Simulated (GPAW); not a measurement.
**Cost against accuracy in the optics of CsBa3**

How far do the settings move the optical read-outs of CsBa3?

Program: GPAW 26.7.0. Level of theory: DFT, RPBE, plane-wave PAW (GPAW data sets), scalar-relativistic, RPA, optical limit. Results are calculated unless marked as measured.

**1. Set-up**

It takes space group I4/mmm (No. 139, tetragonal). Conventional cell: a = 6.493 Å, b = 6.493 Å, c = 13.607 Å, α = 90.00°, β = 90.00°, γ = 90.00°. Ba has 4 Cs at 4.59 Å and 8 Ba at 4.70 Å nearest. Ba has 8 Ba at 4.59 to 4.70 Å and 4 Cs at 4.70 Å nearest. Cs has 12 Ba at 4.59 to 4.70 Å nearest. Farther neighbours are not listed.

**2. Ground state**

First the ground state: is it a metal or has it a gap?

This step: DFT, RPBE, plane-wave PAW (GPAW data sets), scalar-relativistic, ground state (GPAW 26.7.0).

Input file gs.py:

```python
from ase import Atoms
from ase.dft.bandgap import bandgap
from gpaw import GPAW, PW, FermiDirac

atoms = Atoms(['Ba', 'Ba', 'Ba', 'Cs'],
              cell=[[-3.24647100, 3.24647100, 6.80338300],
                    [3.24647100, -3.24647100, 6.80338300],
                    [3.24647100, 3.24647100, -6.80338300]],
              scaled_positions=[[0.50000000, 0.50000000, 0.00000000],
                                [0.25000000, 0.75000000, 0.50000000],
                                [0.75000000, 0.25000000, 0.50000000],
                                [0.00000000, 0.00000000, 0.00000000]],
              pbc=[True, True, True])
atoms.calc = GPAW(mode=PW(450), xc='RPBE', kpts={'size': (5, 5, 5), 'gamma': True},
                  occupations=FermiDirac(0.05), maxiter=150, txt='gs.txt')
print('energy (eV)', atoms.get_potential_energy())
print('Fermi level (eV)', atoms.calc.get_fermi_level())
print('valence electrons', atoms.calc.get_number_of_electrons())
print('gap (eV)', bandgap(atoms.calc, output=None)[0])
print('direct gap (eV)', bandgap(atoms.calc, direct=True, output=None)[0])
atoms.calc.write('gs.gpw')
```

Run with:

```console
$ OMP_NUM_THREADS=1 python gs.py
```

Numbers of over 12 decimals in the logs are rounded to 6 here.

The log of the run:

```text
__  _  _
 | _ |_)|_||  |
 |__||  | ||/\| - 26.7.0

Versions:
  Python: 3.12.14
  ASE:    3.29.0
  Numpy:  2.5.5
  Scipy:  1.18.1
  Libxc:  7.0.0

Input parameters:
  mode=PW(ecut=450.000000),
  kpts=MonkhorstPack(size=(5, 5, 5), gamma=True),
  maxiter=150,
  occupations=Occupations(name='fermi-dirac', width=0.05, fixmagmom=False),
  xc=XC(name='RPBE')

Diagonalizing LCAO Hamiltonian
Converting LCAO to pw mode

[...]
| band index |      eig [eV] | occ [0-2] |
|          0 |       -24.994 |     2.000 |
|        ... |               |           |
|         11 |       -10.081 |     2.000 |
|         12 |       -10.078 |     2.000 |
[...]
|         18 |         4.223 |     1.876 |
|         19 |         5.070 |     0.000 |

No gap
No difference between direct/indirect transitions

--- standard output ---
energy (eV) -4.984070
Fermi level (eV) 4.359216
valence electrons 39.0
gap (eV) 0.0
direct gap (eV) 0.0
[key lines of the parts left out:]
Converged in 29 steps
Free energy:      -5.005608
dipole moment: (-37.985044, -37.985044, 2.932841)  # |e|*Ang
```

Run time: 2.6 min. Hardware: 1 thread of Arm Neoverse V1, shared host; peak memory 0.29 GiB.

This step gave:

- energy: -4.984 eV
- Fermi energy: 4.359 eV
- electrons: 39

There are states at the Fermi level within the smearing, so the occupations stay smeared and the carriers get a Drude term.

**3. Bands for the response**

At the fixed density, many empty bands are solved on the mesh of the response, since the spectrum sums over them.

This step: DFT, RPBE, plane-wave PAW (GPAW data sets), scalar-relativistic, bands at fixed density (GPAW 26.7.0).

Input file nscf.py:

```python
from ase.dft.bandgap import bandgap
from gpaw import GPAW, FermiDirac

calc = GPAW('gs.gpw').fixed_density(kpts={'size': (8, 8, 8), 'gamma': True}, nbands=46, convergence={'bands': 40},
                                    occupations=FermiDirac(0.05), txt='nscf.txt')
print('gap (eV)', bandgap(calc, output=None)[0])
print('direct gap (eV)', bandgap(calc, direct=True, output=None)[0])
calc.write('full.gpw', mode='all')
```

Run with:

```console
$ OMP_NUM_THREADS=1 python nscf.py
```

The log of the run:

```text
Diagonalizing LCAO Hamiltonian
Converting LCAO to pw mode
convergence criteria:
- Maximum integral of absolute [eigenst]ate change: 4e-08 eV^2 / valence electron
maximum number of iterations: 150

SCF iterations
|iter     |      energy | eigst |  dens |
|iter:   1||             | +2.95 |       |
|iter:   2||             | +1.55 |       |
|iter:   3||             | +0.68 |       |
[...]
|iter:  13||             | -6.89 |       |
|iter:  14||             | -7.28 |       |
|iter:  15||             | -7.84c|       |
SCF steps: 15
  __  _  _
 | _ |_)|_||  |
 |__||  | ||/\| - 26.7.0

Versions:
  Python: 3.12.14
  ASE:    3.29.0
  Numpy:  2.5.5
  Scipy:  1.18.1
  Libxc:  7.0.0

Input parameters:
  mode=PW(ecut=450.000000),
  convergence={'bands': 40},
  gpts=array([42, 42, 42]),
  kpts=MonkhorstPack(size=(8, 8, 8), gamma=True),
  maxiter=150,
  nbands=46,
  occupations=Occupations(name='fermi-dirac', width=0.05, fixmagmom=False),
  parallel={},
  xc=XC(name='RPBE')

--- standard output ---
gap (eV) 0.0
direct gap (eV) 0.0
```

Run time: 11 min. Hardware: 1 thread; peak memory 0.6 GiB.

**4. Dielectric function, RPA**

Transitions between filled and empty bands, summed over the zone, give the optical response, so mesh, band count and broadening shape it.

The induced potential is part of this response.

This step: DFT, RPBE, plane-wave PAW (GPAW data sets), scalar-relativistic, RPA, optical limit (GPAW 26.7.0).

Input file df.py:

```python
from gpaw.response.df import DielectricFunction

df = DielectricFunction('full.gpw', frequencies={'type': 'nonlinear', 'domega0': 0.03, 'omega2': 8},
                        ecut=50,
                        eta=0.05,
                        nbands=40,
                        rate=0.1,
                        txt='df.txt')
for direction in ['x', 'z']:
    df.get_dielectric_function(xc='RPA', direction=direction, filename=f'df_{direction}.csv')
```

Run with:

```console
$ OMP_NUM_THREADS=1 python df.py
```

The log of the run:

```text
Using integrator: PointIntegrator
NonLinearFrequencyDescriptor(from 0.000 to 35.033 eV, 416 points)
Nonperiodic BCs:  [False False False]
Using integrator: PointIntegrator
NonLinearFrequencyDescriptor(from 0.000 to 35.033 eV, 416 points)
Nonperiodic BCs:  [False False False]
Using integrator: PointIntegrator

Calculating chi0 body with:
    Ground state adapter containing:
    Number of spins: 1
    Number of kpoints: 512
    Number of irreducible kpoints: 59
    Number of completely occupied states: 17
    Number of partially occupied states: 23

[...]
Integral kind: spectral function wings

Calculating drude chi0 with:
    Number of frequency points:416
    Plasma frequency decay rate: 0.1 eV

    Ground state adapter containing:
    Number of spins: 1
    Number of kpoints: 512
    Number of irreducible kpoints: 59
    Number of completely occupied states: 17
    Number of partially occupied states: 23

Symmetries of q_c:
    Direct symmetries (Uq -> q): 16
    Indirect symmetries (TUq -> q): 0
In total 16 allowed symmetries.

59 groups of equivalent kpoints. 88.4765625% reduction.

Integral kind: intraband
Plasma frequency:
[[2.2 -0.j 0.  -0.j 0.  -0.j]
 [0.  -0.j 2.2 -0.j 0.  +0.j]
 [0.  -0.j 0.  +0.j 2.12+0.j]]
```

The job ended after 2.5 min (1 thread; peak memory 1.4 GiB).

The Im ε has structure finer than the step of the table below, so its rows give means over 0.2 eV, whole bins alone (the curve runs from 0.305 to 4.89 eV). Peaks (eV: height): E ∥ z 1.04: 24.3.

Sum at mesh points, not converged in k. The Im ε by photon energy; means over each step:

```
photon energy (eV)  E ∥ x  E ∥ z
               0.6   28.7   32.5
               0.8   23.1   20.4
               1.0   21.8   22.5
               1.2   20.4   19.5
               1.4   16.6   15.6
               1.6   12.7   12.4
               1.8   9.52   9.79
               2.0   7.88   7.16
               2.2   6.14   4.25
               2.4   4.63   3.69
               2.6   3.20   2.65
               2.8   1.89   1.82
               3.0   1.88   1.35
               3.2   1.42   1.14
               3.4   1.26   1.75
               3.6   1.21   1.62
               3.8   1.22   1.43
               4.0   1.29   1.48
               4.2   1.35   1.77
               4.4   1.00   1.31
               4.6   1.14   1.20
```

**5. Broadening, 0.5 eV**

Only the lines' width or shape changes, not the transitions.

Input file df.py:

```python
from gpaw.response.df import DielectricFunction

df = DielectricFunction('full.gpw', frequencies={'type': 'nonlinear', 'domega0': 0.03, 'omega2': 8},
                        ecut=50,
                        eta=0.5,
                        nbands=40,
                        rate=0.1,
                        txt='df.txt')
for direction in ['x']:
    df.get_dielectric_function(xc='RPA', direction=direction, filename=f'df_{direction}.csv')
```

Run with:

```console
$ OMP_NUM_THREADS=1 python df.py
```

The log of the run:

```text
Using integrator: PointIntegrator
NonLinearFrequencyDescriptor(from 0.000 to 35.033 eV, 416 points)
Nonperiodic BCs:  [False False False]
Using integrator: PointIntegrator
NonLinearFrequencyDescriptor(from 0.000 to 35.033 eV, 416 points)
Nonperiodic BCs:  [False False False]
Using integrator: PointIntegrator

Calculating chi0 body with:
    Ground state adapter containing:
    Number of spins: 1
    Number of kpoints: 512
    Number of irreducible kpoints: 59
    Number of completely occupied states: 17
    Number of partially occupied states: 23

[...]
Integral kind: spectral function wings

Calculating drude chi0 with:
    Number of frequency points:416
    Plasma frequency decay rate: 0.1 eV

    Ground state adapter containing:
    Number of spins: 1
    Number of kpoints: 512
    Number of irreducible kpoints: 59
    Number of completely occupied states: 17
    Number of partially occupied states: 23

Symmetries of q_c:
    Direct symmetries (Uq -> q): 16
    Indirect symmetries (TUq -> q): 0
In total 16 allowed symmetries.

59 groups of equivalent kpoints. 88.4765625% reduction.

Integral kind: intraband
Plasma frequency:
[[2.2 -0.j 0.  -0.j 0.  -0.j]
 [0.  -0.j 2.2 -0.j 0.  +0.j]
 [0.  -0.j 0.  +0.j 2.12+0.j]]
```

Elapsed: 2.4 min, on 1 thread; peak memory 1.4 GiB.

The runs together. Im ε against photon energy; read off at these points:

```csv
photon energy (eV),base run,"broadening, 0.5 eV"
0.40,49.7,27.0
0.50,34.1,21.6
0.60,27.3,18.9
0.70,27.9,17.3
0.80,21.9,16.3
0.90,22.3,15.5
0.94,23.4,15.2
1.00,21.4,14.8
1.10,22.1,14.1
1.20,19.7,13.4
1.30,19.3,12.7
1.40,16.6,11.9
1.50,13.5,11.1
1.60,13.1,10.3
1.70,10.9,9.52
1.80,9.57,8.76
1.90,8.36,8.03
2.00,8.49,7.35
2.10,6.03,6.71
2.20,6.45,6.11
2.30,5.56,5.54
2.40,4.45,5.02
2.50,4.00,4.53
2.60,3.23,4.08
2.70,2.30,3.68
2.80,1.76,3.32
2.90,1.94,3.02
3.00,1.93,2.75
3.10,1.63,2.53
3.20,1.45,2.33
3.30,1.23,2.17
3.40,1.29,2.02
3.50,1.21,1.90
3.60,1.19,1.80
3.70,1.25,1.72
3.80,1.20,1.64
3.90,1.29,1.58
4.00,1.27,1.52
4.10,1.31,1.46
4.20,1.48,1.41
4.30,1.10,1.35
4.40,0.968,1.30
4.50,1.00,1.25
4.60,1.21,1.20
4.70,1.12,1.16
4.80,0.943,1.11
```

The most distinct maxima of the Im ε (base run) lie at 0.94 and 1.11 eV, the highest at 0.944 eV. 

**6. Local-field cutoff, 100 eV**

Local fields come from the short-wavelength part of the response; the cutoff sets how many plane waves describe it.

Input file df.py:

```python
from gpaw.response.df import DielectricFunction

df = DielectricFunction('full.gpw', frequencies={'type': 'nonlinear', 'domega0': 0.03, 'omega2': 8},
                        ecut=100,
                        eta=0.05,
                        nbands=40,
                        rate=0.1,
                        txt='df.txt')
for direction in ['z']:
    df.get_dielectric_function(xc='RPA', direction=direction, filename=f'df_{direction}.csv')
```

Run with:

```console
$ OMP_NUM_THREADS=1 python df.py
```

The log of the run:

```text
Using integrator: PointIntegrator
NonLinearFrequencyDescriptor(from 0.000 to 35.033 eV, 416 points)
Nonperiodic BCs:  [False False False]
Using integrator: PointIntegrator
NonLinearFrequencyDescriptor(from 0.000 to 35.033 eV, 416 points)
Nonperiodic BCs:  [False False False]
Using integrator: PointIntegrator

Calculating chi0 body with:
    Ground state adapter containing:
    Number of spins: 1
    Number of kpoints: 512
    Number of irreducible kpoints: 59
    Number of completely occupied states: 17
    Number of partially occupied states: 23

[...]
Integral kind: spectral function wings

Calculating drude chi0 with:
    Number of frequency points:416
    Plasma frequency decay rate: 0.1 eV

    Ground state adapter containing:
    Number of spins: 1
    Number of kpoints: 512
    Number of irreducible kpoints: 59
    Number of completely occupied states: 17
    Number of partially occupied states: 23

Symmetries of q_c:
    Direct symmetries (Uq -> q): 16
    Indirect symmetries (TUq -> q): 0
In total 16 allowed symmetries.

59 groups of equivalent kpoints. 88.4765625% reduction.

Integral kind: intraband
Plasma frequency:
[[2.2 -0.j 0.  -0.j 0.  -0.j]
 [0.  -0.j 2.2 -0.j 0.  +0.j]
 [0.  -0.j 0.  +0.j 2.12+0.j]]
```

Wall time 5.4 min (1 thread); peak memory 8.2 GiB.

The Im ε has structure finer than the step of the table below, so its rows give means over 0.2 eV, whole bins alone (the curve runs from 0.305 to 4.89 eV). Peaks (eV: height): base run 1.04: 24.3; local-field cutoff, 100 eV 1.04: 24.2.

The runs together. The Im ε by photon energy; means over each step:

```
photon energy (eV)  base run  local-field cutoff, 100 eV
               0.6      32.5                        32.5
               0.8      20.4                        20.4
               1.0      22.5                        22.4
               1.2      19.5                        19.5
               1.4      15.6                        15.6
               1.6      12.4                        12.4
               1.8      9.79                        9.81
               2.0      7.16                        7.18
               2.2      4.25                        4.27
               2.4      3.69                        3.70
               2.6      2.65                        2.66
               2.8      1.82                        1.83
               3.0      1.35                        1.35
               3.2      1.14                        1.14
               3.4      1.75                        1.75
               3.6      1.62                        1.62
               3.8      1.43                        1.43
               4.0      1.48                        1.48
               4.2      1.77                        1.77
               4.4      1.31                        1.31
               4.6      1.20                        1.21
```

**7. Outcome**

The carriers' damping of 0.1 eV is typed, not computed; it shapes the response at the lowest energies. Spin-orbit coupling is left out although heavy atoms are present. The curves end at 5 eV, about where the summed bands run out. GPAW's carrier term has the form −ωp²/(ω + i·rate)², which damps like twice the rate and fails at low energy, so the curves leave the lowest energies out. In the base run the sum runs over mesh points 0.17 Å⁻¹ apart with no interpolation, so peaks are partly noise of the mesh, and the Drude plasma energy, a sum over the Fermi surface, isn't converged.

[Machine, clock and banner lines and Python warnings are left out of the logs.]

[Logs are printed without paths, hosts, clocks, repeated set-up lines and the standing remarks that a program may print on its own settings, such as how far it seeks lower states.]

[Hosts, paths, dates, database ids (printed as entryN), source tags and the programs' standing remarks are cut or masked in the printed files.]
